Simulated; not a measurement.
# LaAg, mode at q = (0, -0.5, -0.5) of 23.2i cm⁻¹, pattern of space group no. 10: energy from the parent against largest atomic shift, fitted and tested on a withheld row

System: LaAg, mode at q = (0, -0.5, -0.5) of 23.2i cm⁻¹, pattern of space group no. 10, 2 La and 2 Ag in the cell. Cell as run: a = 3.753, b = 5.307, c = 5.307 Å, angles 90.0, 90.0, 90.0°, 4 atoms. From the study “LaAg (Pm-3m): a soft mode frozen in”.

Method: DFT PBEsol, scalar-relativistic, plane waves, PAW; PAW set soft_1. Settings shared by all rows: cutoff 420 eV, Methfessel-Paxton occupations, smearing width 0.2 eV. Each path keeps the symmetry of its pattern, so a lower phase may lie along a pattern not tried. Spin-orbit coupling is left out, which can matter for the heavy elements here. A phonon run warned that its eigensolver left some bands unconverged in a pass.

Computed values, one withheld:

```
largest atomic shift (Å)  energy from the parent (meV/atom)
                       0                               0.00
                    0.04                              -0.12
                    0.08                              -0.49
                    0.14                              -1.41
                    0.22                              -2.85
                    0.32                                  ?
                    0.45                              11.53
```

Q: Choose a law, fit it, and give the withheld energy from the parent (largest atomic shift = 0.32 Å).

**Law.** Measured from the parent, where it is zero, the energy is expanded in even powers of the amplitude, as for a mode whose two signs are alike. In symbols, E = c2 u² + c4 u⁴ + c6 u⁶, with energy from the parent in meV/atom.

**Fit.** Least squares on 5 rows gives c2 = -79.0966, c4 = 337.611 and c6 = 1650.21.

```
largest atomic shift (Å)  computed     fit  computed − fit
                    0.04     -0.12  -0.126           0.006
                    0.08     -0.49  -0.492           0.002
                    0.14     -1.41  -1.408          -0.002
                    0.22     -2.85  -2.850           0.000
                    0.45     11.53  11.530           0.000
```

The quadratic term is negative, so the parent is unstable along this mode; the fit's minimum lies at u = 0.275 Å, 3.34 meV/atom down.

**Prediction.** At largest atomic shift = 0.32 Å the law predicts -2.787 meV/atom. The computed value is -2.41 meV/atom, 0.377 above the prediction (13.5 % of it). The row lies between fitted rows, so this is an interpolation. The miss is 130 times the rms residual of the fit, 0.003.

So the prediction fails: the law follows the fitted rows but not this one.

Wall times in the study that this comes from, which may hold more runs than are used here (PBEsol, LaAg, cutoff 420 eV), all on 4 threads of Arm Neoverse V2, shared host:

| run | atoms | k-mesh | q-mesh | runs | wall time |
| --- | --- | --- | --- | --- | --- |
| SCF | 2 | 6×6×6 | – | 1 | 0.63 s |
| cell relaxation | 2 | 12×12×12 | – | 2 | 3.5 to 5.6 s each |
| DFPT phonons | 2 | 12×12×12 | – | 1 | 18 s |
| DFPT phonons | 2 | 12×12×12 | 4×4×4 | 3 | 7.4 to 7.6 min each |
| SCF | 2 | 12×12×12 | – | 2 | 2.4 to 2.9 s each |
| SCF | 4 | 12×8×8 | – | 21 | 9.6 to 22 s each |
| cell relaxation | 4 | 12×8×8 | – | 2 | 59 s to 1.8 min each |
| cell relaxation | 4 | 8×12×8 | – | 1 | 29 s |
| DFPT phonons | 4 | 8×12×8 | – | 1 | 2.1 min |
| cell relaxation | 4 | 8×8×12 | – | 1 | 19 s |
| DFPT phonons | 4 | 8×8×12 | – | 1 | 2.8 min |

[Logs are printed without paths, hosts, clocks, repeated set-up lines and the standing remarks that a program may print on its own settings, such as how far it seeks lower states.]

[Hosts, paths, dates, database ids (printed as entryN), source tags and the programs' standing remarks are cut or masked in the printed files.]
